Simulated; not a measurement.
# The antisite O_F in VO2F (Cc) at charge 0

Aim: the structure, spin and electronic states of O_F in VO2F (Cc) with charge 0. The model is a cell of 64 host atoms with 1 F taken out and 1 O put in.

Main program and level: unnamed code; plane-wave PAW DFT, PBEsol; relaxation and single points of a defect supercell.

### 1. Set-up

The cell holds 64 atoms: 16 V, 33 O and 15 F. Cell: a = 10.492 Å, b = 10.492 Å, c = 10.358 Å, α = 119.4°, β = 119.4°, γ = 58.5°. It derives from VO2F (space group Cc). Nearest the centre at fractional (0.801, 0.272, 0.586): O48 at 0.00 Å, V42 at 1.90 Å, V33 at 2.06 Å, O46 at 2.58 Å, F47 at 2.61 Å, F39 at 2.61 Å, O13 at 2.64 Å, O45 at 2.64 Å.

Known beforehand: the electronic dielectric constant, principal values (4.32, 4.78, 6.43), and the static one, principal values (7.47, 17.42, 45.45), from a response run on this crystal (DFPT, PBEsol) at that run's own cell.

The cell's shortest repeat is 10.3 Å.

The run is spin-polarised, with the moment locked to 1 μB.

### 2. Geometry, PBEsol

Each atom starts 0.05 Å or so off its site in a random direction. Forces are taken at one point at (¼, ¼, ¼). The electron count is odd, so at least one spin is unpaired; this run locks the moment at 1 μB.

Input file q0_M1.relax/input.yaml:

```yaml
crystal:
  lattice:
    - [9.1549039, -5.12504429, -0.00491974]
    - [9.1549039, 5.12504429, -0.00491974]
    - [-5.82112496, 0.0, 8.56778155]
  atoms:
    - { symbol: V, position: [0.38322631, 0.11783034, 0.39806361] }
    - { symbol: V, position: [0.11783034, 0.38322631, 0.14806361] }
    - { symbol: O, position: [0.24473451, 0.04972783, 0.30481959] }
    - { symbol: O, position: [-0.00486438, 0.51556765, 0.27941629] }
    - { symbol: O, position: [0.04972783, 0.24473451, 0.05481959] }
    - { symbol: O, position: [0.51556765, -0.00486438, 0.02941629] }
    - { symbol: F, position: [0.27176588, 0.30079637, 0.33587651] }
    - { symbol: F, position: [0.30079637, 0.27176588, 0.08587651] }
    - { symbol: V, position: [0.38322631, 0.11783034, 0.89806361] }
    - { symbol: V, position: [0.11783034, 0.38322631, 0.64806361] }
    - { symbol: O, position: [0.24473451, 0.04972783, 0.80481959] }
    - { symbol: O, position: [-0.00486438, 0.51556765, 0.77941629] }
    - { symbol: O, position: [0.04972783, 0.24473451, 0.55481959] }
    - { symbol: O, position: [0.51556765, -0.00486438, 0.52941629] }
    - { symbol: F, position: [0.27176588, 0.30079637, 0.83587651] }
    - { symbol: F, position: [0.30079637, 0.27176588, 0.58587651] }
    - { symbol: V, position: [0.38322631, 0.61783034, 0.39806361] }
    - { symbol: V, position: [0.11783034, 0.88322631, 0.14806361] }
    - { symbol: O, position: [0.24473451, 0.54972783, 0.30481959] }
    - { symbol: O, position: [-0.00486438, 1.01556765, 0.27941629] }
    - { symbol: O, position: [0.04972783, 0.74473451, 0.05481959] }
    - { symbol: O, position: [0.51556765, 0.49513562, 0.02941629] }
    - { symbol: F, position: [0.27176588, 0.80079637, 0.33587651] }
    - { symbol: F, position: [0.30079637, 0.77176588, 0.08587651] }
    - { symbol: V, position: [0.38322631, 0.61783034, 0.89806361] }
    - { symbol: V, position: [0.11783034, 0.88322631, 0.64806361] }
    - { symbol: O, position: [0.24473451, 0.54972783, 0.80481959] }
    - { symbol: O, position: [-0.00486438, 1.01556765, 0.77941629] }
    - { symbol: O, position: [0.04972783, 0.74473451, 0.55481959] }
    - { symbol: O, position: [0.51556765, 0.49513562, 0.52941629] }
    - { symbol: F, position: [0.27176588, 0.80079637, 0.83587651] }
    - { symbol: F, position: [0.30079637, 0.77176588, 0.58587651] }
    - { symbol: V, position: [0.88322631, 0.11783034, 0.39806361] }
    - { symbol: V, position: [0.61783034, 0.38322631, 0.14806361] }
    - { symbol: O, position: [0.74473451, 0.04972783, 0.30481959] }
    - { symbol: O, position: [0.49513562, 0.51556765, 0.27941629] }
    - { symbol: O, position: [0.54972783, 0.24473451, 0.05481959] }
    - { symbol: O, position: [1.01556765, -0.00486438, 0.02941629] }
    - { symbol: F, position: [0.77176588, 0.30079637, 0.33587651] }
    - { symbol: F, position: [0.80079637, 0.27176588, 0.08587651] }
    - { symbol: V, position: [0.88322631, 0.11783034, 0.89806361] }
    - { symbol: V, position: [0.61783034, 0.38322631, 0.64806361] }
    - { symbol: O, position: [0.74473451, 0.04972783, 0.80481959] }
    - { symbol: O, position: [0.49513562, 0.51556765, 0.77941629] }
    - { symbol: O, position: [0.54972783, 0.24473451, 0.55481959] }
    - { symbol: O, position: [1.01556765, -0.00486438, 0.52941629] }
    - { symbol: F, position: [0.77176588, 0.30079637, 0.83587651] }
    - { symbol: O, position: [0.80079637, 0.27176588, 0.58587651] }
    - { symbol: V, position: [0.88322631, 0.61783034, 0.39806361] }
    - { symbol: V, position: [0.61783034, 0.88322631, 0.14806361] }
    - { symbol: O, position: [0.74473451, 0.54972783, 0.30481959] }
    - { symbol: O, position: [0.49513562, 1.01556765, 0.27941629] }
    - { symbol: O, position: [0.54972783, 0.74473451, 0.05481959] }
    - { symbol: O, position: [1.01556765, 0.49513562, 0.02941629] }
    - { symbol: F, position: [0.77176588, 0.80079637, 0.33587651] }
    - { symbol: F, position: [0.80079637, 0.77176588, 0.08587651] }
    - { symbol: V, position: [0.88322631, 0.61783034, 0.89806361] }
    - { symbol: V, position: [0.61783034, 0.88322631, 0.64806361] }
    - { symbol: O, position: [0.74473451, 0.54972783, 0.80481959] }
    - { symbol: O, position: [0.49513562, 1.01556765, 0.77941629] }
    - { symbol: O, position: [0.54972783, 0.74473451, 0.55481959] }
    - { symbol: O, position: [1.01556765, 0.49513562, 0.52941629] }
    - { symbol: F, position: [0.77176588, 0.80079637, 0.83587651] }
    - { symbol: F, position: [0.80079637, 0.77176588, 0.58587651] }
  host:
    repeats: [2, 2, 2]
    atoms:
      - { symbol: V, position: [0.76645262, 0.23566067, 0.79612723] }
      - { symbol: V, position: [0.23566067, 0.76645262, 0.29612723] }
      # ... 6 more atoms of the perfect host
basis:
  ecutwfc: 420
  xc_grid: 2
hamiltonian:
  xc: pbesol
kpoints:
  mp_grid: { grid: [1, 1, 1], shift: [0.25, 0.25, 0.25] }
magnetization:
  spin_polarized: true
  initial_magnetization: 1
  spin_locking: { lock_magnetization: hard }
scf:
  occupations: { method: fixed }
  max_iter: 100
output:
  forces: true
  charged_corrections:
    epsilon: [[5.36, 0.0, -1.05], [0.0, 4.78, 0.0], [-1.05, 0.0, 5.39]]
    static_epsilon: [[25.77, 0.0, -18.98], [0.0, 17.42, 0.0], [-18.98, 0.0, 27.15]]
    defect_position: [0.800796, 0.271766, 0.585877]
relax:
  f_tol: 0.02
  max_steps: 80
  random_displacement: { amplitude: 0.05, seed: 2082 }
checkpoint:
  write: "../q0_M1.relax.run"
  compress: false
  write_wavefunctions: true
  write_every: 100000
```

Command:

```bash
$ dft run input.yaml --threads 4 --pin off --max-ram 7536MiB --backend cpu --events-out ev --progress --plain --runs-dir out
```

Numbers of over 12 decimals in the logs are rounded to 6 here.

The program printed:

```text
[... repeated set-up lines and file paths are left out, and long positions are rounded to six places ...]
Engine: dft, aarch64-unknown-linux-gnu
Pseudopotentials: kind: paw
Pseudopotential: V, paw, valence charge 13, recommended cutoff 420 eV (normal), V.paw
Pseudopotential: O, paw, valence charge 6, recommended cutoff 420 eV (normal), O.paw
Pseudopotential: F, paw, valence charge 7, recommended cutoff 420 eV (normal), F.paw
Functional definition: PBEsol
  exchange = pbesol_x
  correlation = pbesol_c
Crystal: 64 atoms, lattice volume = 803.695 Å³
Basis set: ecut = 420 eV, 15709 PW (Γ), exchange–correlation on 144×144×144 points (8 copies of the dense FFT grid, shifted against one another)
Bands: 320, of which v1, the nominal top of the filled ones, is band 256 counted from 1 (255 counted from 0)
Symmetry: 1 space group operations
k-points: 1
Non-local potential: V, projectors of the file, l = 0: 3, l = 1: 2, l = 2: 3, l = 3: 1
Non-local potential: O, projectors of the file, l = 0: 2, l = 1: 2, l = 2: 1
Non-local potential: F, projectors of the file, l = 0: 2, l = 1: 2, l = 2: 1
PAW form: soft (Blöchl's): semilocal exchange-correlation on the pseudo side does not see the compensation charge
PAW frozen core: V, regenerated for the run's functional, and the local potential with it (the file was generated under x = pbe(κ = 0.804, μ = 0.219515), c = pbe(β = 0.066725))
PAW frozen core: O, regenerated for the run's functional, and the local potential with it (the file was generated under x = pbe(κ = 0.804, μ = 0.219515), c = pbe(β = 0.066725))
PAW frozen core: F, regenerated for the run's functional, and the local potential with it (the file was generated under x = pbe(κ = 0.804, μ = 0.219515), c = pbe(β = 0.066725))
PAW one-centre angular grid: V, 590 points (default); XC on 64 Gauss nodes
PAW one-centre angular grid: O, 110 points (default); XC on 64 Gauss nodes
PAW one-centre angular grid: F, 110 points (default); XC on 64 Gauss nodes
Initial density: superposition of atomic densities (chi_scale 0.1, normalization cell, long waves kept (reshape's long-wave potential 0.40 eV rms))
Starting moments: Σ|m| = 1 μB on 64 of 64 sites
Initial wavefunctions: pseudopotential atomic-orbital guess
Functional: x = pbesol(κ = 0.804, μ = 0.123457), c = pbesol(β = 0.046)
SCF iter   1: F=—  HF=-76852.088830 eV  |F-HF|=—  |Δ(HF+E_count)|=         —  Δρ=2.30e-1 (↑2.30e-1 ↓2.30e-1)  dr2=2.41e3  dr2_m=3.49e-2  M=1.000 μB ∫|m|=1.021 μB  β_m=0.30  ethr=3.10e-3  ⟨swp⟩=3.0  Hψ=1780  notcnv=0  defer=122
preconditioner: auto → Resta (q_TF=auto, 2.530 Å⁻¹)  ε∞=7.7  [insulator: Δε(μ)=0.023 eV  Ē_g=9.879 eV  n_scr=210 (ndim 8)  ℏωp=25.6 eV  f_vac=0.094  ε∞_Penn≈7.7]
spin=Collinear: Resta preconditioning applied to the charge; magnetization (m = ρ↑ − ρ↓) channel mixes plain (no charge-response kernel on spin).
SCF iter   2: F=—  HF=-76770.579463 eV  |F-HF|=—  |Δ(HF+E_count)|=    8.15e1  Δρ=1.07e-1 (↑1.06e-1 ↓1.07e-1)  dr2=2.74e2  dr2_m=6.21e-1  M=1.000 μB ∫|m|=1.065 μB  β_m=0.27  ethr=3.10e-3  ⟨swp⟩=4.0  Hψ=1889  notcnv=0  defer=124
SCF iter   3: F=—  HF=-76722.140632 eV  |F-HF|=—  |Δ(HF+E_count)|=    4.84e1  Δρ=5.64e-2 (↑5.54e-2 ↓5.64e-2)  dr2=7.07e1  dr2_m=2.66e-1  M=1.000 μB ∫|m|=1.076 μB  β_m=0.42  ethr=3.10e-3  ⟨swp⟩=3.0  Hψ=1178  notcnv=0  defer=125
SCF iter   4: F=—  HF=-76707.627533 eV  |F-HF|=—  |Δ(HF+E_count)|=    1.45e1  Δρ=2.36e-2 (↑2.00e-2 ↓2.36e-2)  dr2=1.19e1  dr2_m=2.39e-1  M=1.000 μB ∫|m|=1.174 μB  β_m=0.44  ethr=3.10e-3  ⟨swp⟩=2.0  Hψ=1198  notcnv=0  defer=122
SCF iter   5: F=—  HF=-76706.412901 eV  |F-HF|=—  |Δ(HF+E_count)|=    1.21e0  Δρ=1.39e-2 (↑1.21e-2 ↓1.39e-2)  dr2=5.56e0  dr2_m=6.70e-2  M=1.000 μB ∫|m|=1.222 μB  β_m=0.42  ethr=2.32e-3  ⟨swp⟩=2.0  Hψ=994  notcnv=0  defer=121
SCF iter   6: F=—  HF=-76706.217752 eV  |F-HF|=—  |Δ(HF+E_count)|=   1.95e-1  Δρ=1.19e-2 (↑8.09e-3 ↓1.19e-2)  dr2=3.20e0  dr2_m=1.19e-1  M=1.000 μB ∫|m|=1.333 μB  β_m=0.41  ethr=1.09e-3  ⟨swp⟩=2.0  Hψ=838  notcnv=0  defer=121
SCF iter   7: F=—  HF=-76705.979625 eV  |F-HF|=—  |Δ(HF+E_count)|=   2.38e-1  Δρ=5.94e-3 (↑5.57e-3 ↓5.94e-3)  dr2=1.35e0  dr2_m=5.94e-3  M=1.000 μB ∫|m|=1.361 μB  β_m=0.41  ethr=6.25e-4  ⟨swp⟩=2.0  Hψ=667  notcnv=0  defer=125
SCF iter   8: F=—  HF=-76705.883474 eV  |F-HF|=—  |Δ(HF+E_count)|=   9.62e-2  Δρ=3.75e-3 (↑2.94e-3 ↓3.75e-3)  dr2=3.74e-1  dr2_m=1.23e-2  M=1.000 μB ∫|m|=1.389 μB  β_m=0.48  ethr=2.64e-4  ⟨swp⟩=2.5  Hψ=797  notcnv=0  defer=125
SCF iter   9: F=—  HF=-76705.897185 eV  |F-HF|=—  |Δ(HF+E_count)|=   1.37e-2  Δρ=2.20e-3 (↑1.93e-3 ↓2.20e-3)  dr2=1.63e-1  dr2_m=8.20e-4  M=1.000 μB ∫|m|=1.415 μB  β_m=0.48  ethr=7.33e-5  ⟨swp⟩=2.0  Hψ=985  notcnv=0  defer=125
SCF iter  10: F=—  HF=-76705.912154 eV  |F-HF|=—  |Δ(HF+E_count)|=   1.50e-2  Δρ=1.33e-3 (↑1.18e-3 ↓1.33e-3)  dr2=6.02e-2  dr2_m=6.29e-4  M=1.000 μB ∫|m|=1.422 μB  β_m=0.44  ethr=3.19e-5  ⟨swp⟩=3.0  Hψ=814  notcnv=0  defer=125
SCF iter  11: F=—  HF=-76705.923301 eV  |F-HF|=—  |Δ(HF+E_count)|=   1.11e-2  Δρ=6.48e-4 (↑5.06e-4 ↓6.48e-4)  dr2=1.14e-2  dr2_m=2.69e-4  M=1.000 μB ∫|m|=1.425 μB  β_m=0.44  ethr=1.18e-5  ⟨swp⟩=2.5  Hψ=814  notcnv=0  defer=125
SCF iter  12: F=—  HF=-76705.929176 eV  |F-HF|=—  |Δ(HF+E_count)|=   5.88e-3  Δρ=3.25e-4 (↑2.86e-4 ↓3.25e-4)  dr2=2.25e-3  dr2_m=1.35e-4  M=1.000 μB ∫|m|=1.426 μB  β_m=0.55  ethr=2.24e-6  ⟨swp⟩=2.0  Hψ=806  notcnv=0  defer=125
SCF iter  13: F=—  HF=-76705.932343 eV  |F-HF|=—  |Δ(HF+E_count)|=   3.17e-3  Δρ=3.48e-4 (↑2.23e-4 ↓3.48e-4)  dr2=2.10e-3  dr2_m=1.64e-4  M=1.000 μB ∫|m|=1.423 μB  β_m=0.52  ethr=4.40e-7  ⟨swp⟩=2.0  Hψ=930  notcnv=0  defer=125
SCF iter  14: F=—  HF=-76705.933108 eV  |F-HF|=—  |Δ(HF+E_count)|=   7.64e-4  Δρ=1.84e-4 (↑1.82e-4 ↓1.84e-4)  dr2=1.10e-3  dr2_m=1.60e-5  M=1.000 μB ∫|m|=1.421 μB  β_m=0.45  ethr=4.11e-7  ⟨swp⟩=2.0  Hψ=812  notcnv=0  defer=125
SCF iter  15: F=—  HF=-76705.933441 eV  |F-HF|=—  |Δ(HF+E_count)|=   3.33e-4  Δρ=1.02e-4 (↑5.87e-5 ↓1.02e-4)  dr2=1.79e-4  dr2_m=1.72e-5  M=1.000 μB ∫|m|=1.419 μB  β_m=0.48  ethr=2.15e-7  ⟨swp⟩=2.0  Hψ=925  notcnv=0  defer=125
SCF iter  16: F=—  HF=-76705.933545 eV  |F-HF|=—  |Δ(HF+E_count)|=   1.04e-4  Δρ=5.48e-5 (↑4.48e-5 ↓5.48e-5)  dr2=5.94e-5  dr2_m=2.79e-6  M=1.000 μB ∫|m|=1.419 μB  β_m=0.51  ethr=3.51e-8  ⟨swp⟩=2.0  Hψ=821  notcnv=0  defer=125
SCF iter  17: F=—  HF=-76705.933573 eV  |F-HF|=—  |Δ(HF+E_count)|=   2.89e-5  Δρ=5.82e-5 (↑2.73e-5 ↓5.82e-5)  dr2=5.98e-5  dr2_m=5.03e-6  M=1.000 μB ∫|m|=1.418 μB  β_m=0.51  ethr=1.16e-8  ⟨swp⟩=2.0  Hψ=824  notcnv=0  defer=125
[...]
relax step  13: F+E_penalty+E_count = -76707.82880693 eV  Δ(F+E_penalty+E_count) = +1.103e-3 eV  max|allowed force component| = 7.820e-2 eV/Å  Δτ_max = 0.0290 Å  (13 SCF iters, rejected (line search))
SCF iter   1: F=—  HF=-76707.833103 eV  |F-HF|=—  |Δ(HF+E_count)|=         —  Δρ=1.08e-3 (↑7.19e-4 ↓1.08e-3)  dr2=1.53e-2  dr2_m=1.58e-3  M=1.000 μB ∫|m|=1.464 μB  β_m=0.30  ethr=2.42e-5  ⟨swp⟩=4.5  Hψ=1288  notcnv=0  defer=125
SCF iter   2: F=—  HF=-76707.831512 eV  |F-HF|=—  |Δ(HF+E_count)|=   1.59e-3  Δρ=5.72e-4 (↑5.07e-4 ↓5.72e-4)  dr2=3.68e-3  dr2_m=5.03e-4  M=1.000 μB ∫|m|=1.465 μB  β_m=0.35  ethr=3.00e-6  ⟨swp⟩=2.0  Hψ=1003  notcnv=0  defer=125
SCF iter   3: F=—  HF=-76707.831124 eV  |F-HF|=—  |Δ(HF+E_count)|=   3.88e-4  Δρ=4.12e-4 (↑3.21e-4 ↓4.12e-4)  dr2=1.91e-3  dr2_m=3.03e-4  M=1.000 μB ∫|m|=1.465 μB  β_m=0.55  ethr=7.19e-7  ⟨swp⟩=2.0  Hψ=787  notcnv=0  defer=122
SCF iter   4: F=—  HF=-76707.830985 eV  |F-HF|=—  |Δ(HF+E_count)|=   1.39e-4  Δρ=2.11e-4 (↑1.83e-4 ↓2.11e-4)  dr2=1.30e-3  dr2_m=2.45e-5  M=1.000 μB ∫|m|=1.466 μB  β_m=0.44  ethr=3.73e-7  ⟨swp⟩=2.0  Hψ=896  notcnv=0  defer=122
SCF iter   5: F=—  HF=-76707.830838 eV  |F-HF|=—  |Δ(HF+E_count)|=   1.47e-4  Δρ=5.70e-5 (↑5.54e-5 ↓5.70e-5)  dr2=5.98e-5  dr2_m=3.40e-6  M=1.000 μB ∫|m|=1.466 μB  β_m=0.56  ethr=2.55e-7  ⟨swp⟩=2.0  Hψ=928  notcnv=0  defer=122
SCF iter   6: F=—  HF=-76707.830667 eV  |F-HF|=—  |Δ(HF+E_count)|=   1.71e-4  Δρ=4.18e-5 (↑3.52e-5 ↓4.18e-5)  dr2=4.67e-5  dr2_m=1.82e-6  M=1.000 μB ∫|m|=1.466 μB  β_m=0.54  ethr=1.17e-8  ⟨swp⟩=2.0  Hψ=914  notcnv=0  defer=120
SCF iter   7: F=—  HF=-76707.830665 eV  |F-HF|=—  |Δ(HF+E_count)|=   2.03e-6  Δρ=1.77e-5 (↑1.34e-5 ↓1.77e-5)  dr2=8.73e-6  dr2_m=2.69e-7  M=1.000 μB ∫|m|=1.467 μB  β_m=0.52  ethr=9.14e-9  ⟨swp⟩=2.0  Hψ=838  notcnv=0  defer=120
SCF iter   8: F=—  HF=-76707.830665 eV  |F-HF|=—  |Δ(HF+E_count)|=   3.50e-7  Δρ=9.90e-6 (↑9.83e-6 ↓9.90e-6)  dr2=3.03e-6  dr2_m=6.45e-8  M=1.000 μB ∫|m|=1.467 μB  β_m=0.55  ethr=1.71e-9  ⟨swp⟩=2.0  Hψ=805  notcnv=0  defer=120
SCF iter   9: F=—  HF=-76707.830666 eV  |F-HF|=—  |Δ(HF+E_count)|=   6.11e-7  Δρ=4.51e-6 (↑4.08e-6 ↓4.51e-6)  dr2=6.49e-7  dr2_m=1.59e-8  M=1.000 μB ∫|m|=1.467 μB  β_m=0.62  ethr=5.93e-10  ⟨swp⟩=2.0  Hψ=778  notcnv=0  defer=120
SCF iter  10: F=—  HF=-76707.830666 eV  |F-HF|=—  |Δ(HF+E_count)|=   4.38e-7  Δρ=3.83e-6 (↑3.66e-6 ↓3.83e-6)  dr2=4.89e-7  dr2_m=4.41e-9  M=1.000 μB ∫|m|=1.467 μB  β_m=0.53  ethr=1.27e-10  ⟨swp⟩=2.0  Hψ=859  notcnv=0  defer=120
SCF iter  11: F=—  HF=-76707.830666 eV  |F-HF|=—  |Δ(HF+E_count)|=   5.76e-8  Δρ=1.90e-6 (↑1.90e-6 ↓1.88e-6)  dr2=1.37e-7  dr2_m=1.45e-9  M=1.000 μB ∫|m|=1.467 μB  β_m=0.47  ethr=9.57e-11  ⟨swp⟩=2.0  Hψ=816  notcnv=0  defer=120
iter 12 did not close the SCF: its close was put off for a magnetic moment that had not settled (scf_convergence_deferred on its scf_iter line)
SCF iter  12: F=-76707.830667 eV  HF=-76707.830666 eV  |F-HF|=2.81e-8  |Δ(HF+E_count)|=   1.93e-8  Δρ=1.00e-6 (↑8.48e-7 ↓1.00e-6)  dr2=2.16e-8  dr2_m=2.25e-9  M=1.000 μB ∫|m|=1.467 μB  β_m=0.62  ethr=1.96e-11  ⟨swp⟩=3.0  Hψ=1444  notcnv=0
SCF iter  13: F=-76707.830667 eV  HF=-76707.830667 eV  |F-HF|=7.97e-9  |Δ(HF+E_count)|=   2.73e-8  Δρ=8.64e-7 (↑8.17e-7 ↓8.64e-7)  dr2=2.47e-8  dr2_m=5.00e-10  M=1.000 μB ∫|m|=1.467 μB  ethr=4.23e-12  ⟨swp⟩=1.0  Hψ=1492  notcnv=0
SCF 14 converged in 13 iterations: F = -76707.830667 eV  dr2 = 2.47e-8
relax step  14: F+E_penalty+E_count = -76707.83066650 eV  Δ(F+E_penalty+E_count) = -7.562e-4 eV  max|allowed force component| = 1.755e-2 eV/Å  Δτ_max = 0.0141 Å  (13 SCF iters, accepted)
NSCF: frozen V_eff on 1 k-points
the band table was solved once a step of the walk had ended and its energy, with any forces and stress, was formed, with the checks that follow a solve (2446 applications of the Hamiltonian). They found nothing against the state; [...]
SCF converged after 13 iterations
Stability checked in part: among states of this total moment the steps that led to this state did not find it unstable. No probe was made; neither looks for a lower state of another moment (fixed_total_moment; see scf.lower_state_search)
Magnetization: 1.0000 μB (256.0000 up, 255.0000 down)
Absolute magnetization: 1.4681 μB (∫|ρ↑−ρ↓|, with the PAW one-centre terms)
Spin contamination: 0.0161 ħ² per cell (⟨S²⟩ above its minimum at these occupations)
Per-site moments (μB) at R_I (Å): [(-0.00628149, 0.663498), (-0.000482681, 0.663686), (0.00432568, 0.663498), [... 61 left out ...]
Free energy (F): -76707.830667 eV
Harris-Foulkes:  -76707.830667 eV  (|F-HF|=7.97e-9)
Internal energy: -76707.830667 eV  (E = F + TS)
E sigma→0 (E₀):  -76707.830667 eV
Fermi energy:    3.583241 (↑ 3.546046, ↓ 3.583241) eV
--- Per-component energies (eV) ---
  E_band       = -6364.708322
  E_kinetic    = 14175.311844
  E_local      = -50251.498631  (includes V_loc(G=0)·N_el)
  E_nonlocal   = 1897.569990
  E_hartree    = 20112.893660
  E_xc         = -5620.188420
  E_vxc        = -7195.796298  (∫ρ·V_xc dr)
  E_paw        = -25245.972871  (= ΣΔE_a)
  E_vpaw       = -5216.196710  (= ΣTr[D̂ρ^β])
  E_aug_tail   = 0.114282  (compensation charges beyond the density's cutoff)
  E_ewald      = -31780.256527
  E_core_change = 4.196006  (= ΣΔE_core)
  E_smearing   = -0.000000  (= −TS)
  E_closure    = -0.000000  (closes the sum)
  Σ components = -76707.830667   (vs F -76707.830667, Δ=0.00e0)
--- Forces (eV/Å), atoms counted from 1 ---
  atom   1  V      0.00077248    -0.00682362     0.00740197
  atom   2  V     -0.00402804     0.00406483     0.00706137
  [... 10 atoms left out ...]
  atom  13  O      0.00056867     0.00372836     0.00023035
  [... 16 atoms left out ...]
  atom  30  O     -0.00213208     0.00480553     0.00058410
  [... 2 atoms left out ...]
  atom  33  V      0.00660001    -0.01445966    -0.00545346
  [... 5 atoms left out ...]
  atom  39  F      0.00150490     0.00545891    -0.00117443
  [... 2 atoms left out ...]
  atom  42  V     -0.00762483    -0.00287499    -0.00091299
  [... 2 atoms left out ...]
  atom  45  O     -0.00448505     0.00831638    -0.00207354
  atom  46  O      0.00057576    -0.00875760     0.00307114
  atom  47  F      0.00168695     0.00493976     0.00190784
  atom  48  O      0.00658519    -0.00347507    -0.00086927
  [... 10 atoms left out ...]
  atom  59  O      0.01303505    -0.00283431     0.00619393
  [... 5 atoms left out ...]
  max |Σ_I F_I| component: 5.21e-5 eV/Å
--- Band table (eV) ---
  k-point 0 ↑: bands = ["-60.5373", "-60.4475", "-60.4073", "-60.3949", [... 312 left out ...] "8.8649", "9.0933", "9.2223", "9.5391"]
  k-point 0 ↓: bands = ["-60.5507", "-60.4495", "-60.4173", "-60.3956", [... 312 left out ...] "8.8726", "9.0980", "9.2253", "9.5436"]
--- Relaxed structure (14 steps of the walk, 10 accepted, 0 SCFs on fresh bases) ---
  F+E_penalty+E_count = -76707.83066650 eV   max|allowed force component| = 1.755e-2 eV/Å
  atoms:
    - { symbol: V, position: [0.387521, 0.118813, 0.398596] }
    - { symbol: V, position: [0.120989, 0.383894, 0.148782] }
    [... 10 atoms left out ...]
    - { symbol: O, position: [0.037353, 0.257272, 0.564770] }
    [... 16 atoms left out ...]
    - { symbol: O, position: [0.523134, 0.498376, 0.529070] }
    [... 2 atoms left out ...]
    - { symbol: V, position: [0.885030, 0.120048, 0.400082] }
    [... 5 atoms left out ...]
    - { symbol: F, position: [0.764539, 0.302676, 0.336507] }
    [... 2 atoms left out ...]
    - { symbol: V, position: [0.629792, 0.382800, 0.644224] }
    [... 2 atoms left out ...]
    - { symbol: O, position: [0.541089, 0.255336, 0.560440] }
    - { symbol: O, position: [1.023596, -0.009657, 0.526389] }
    - { symbol: F, position: [0.765889, 0.302744, 0.842907] }
    - { symbol: O, position: [0.788606, 0.251352, 0.571613] }
    [... 10 atoms left out ...]
    - { symbol: O, position: [0.760245, 0.530483, 0.797750] }
    [... 5 atoms left out ...]
```

Run time: 9.7 min. Hardware: 4 threads of Arm Neoverse V1, shared host; peak memory 2.9 GiB; 38 min of CPU time.

(Part 1 of 2 ends here.)

[Logs are printed without paths, hosts, clocks, repeated set-up lines and the standing remarks that a program may print on its own settings, such as how far it seeks lower states.]

[Hosts, paths, dates, database ids (printed as entryN), source tags and the programs' standing remarks are cut or masked in the printed files.]

[A defect's name tells the site on which it was built; relaxed atoms can leave that site.]

[For some hosts the program warned that the k-mesh of the response run may be too coarse for force constants and the static dielectric constant; such warnings are not shown here.]
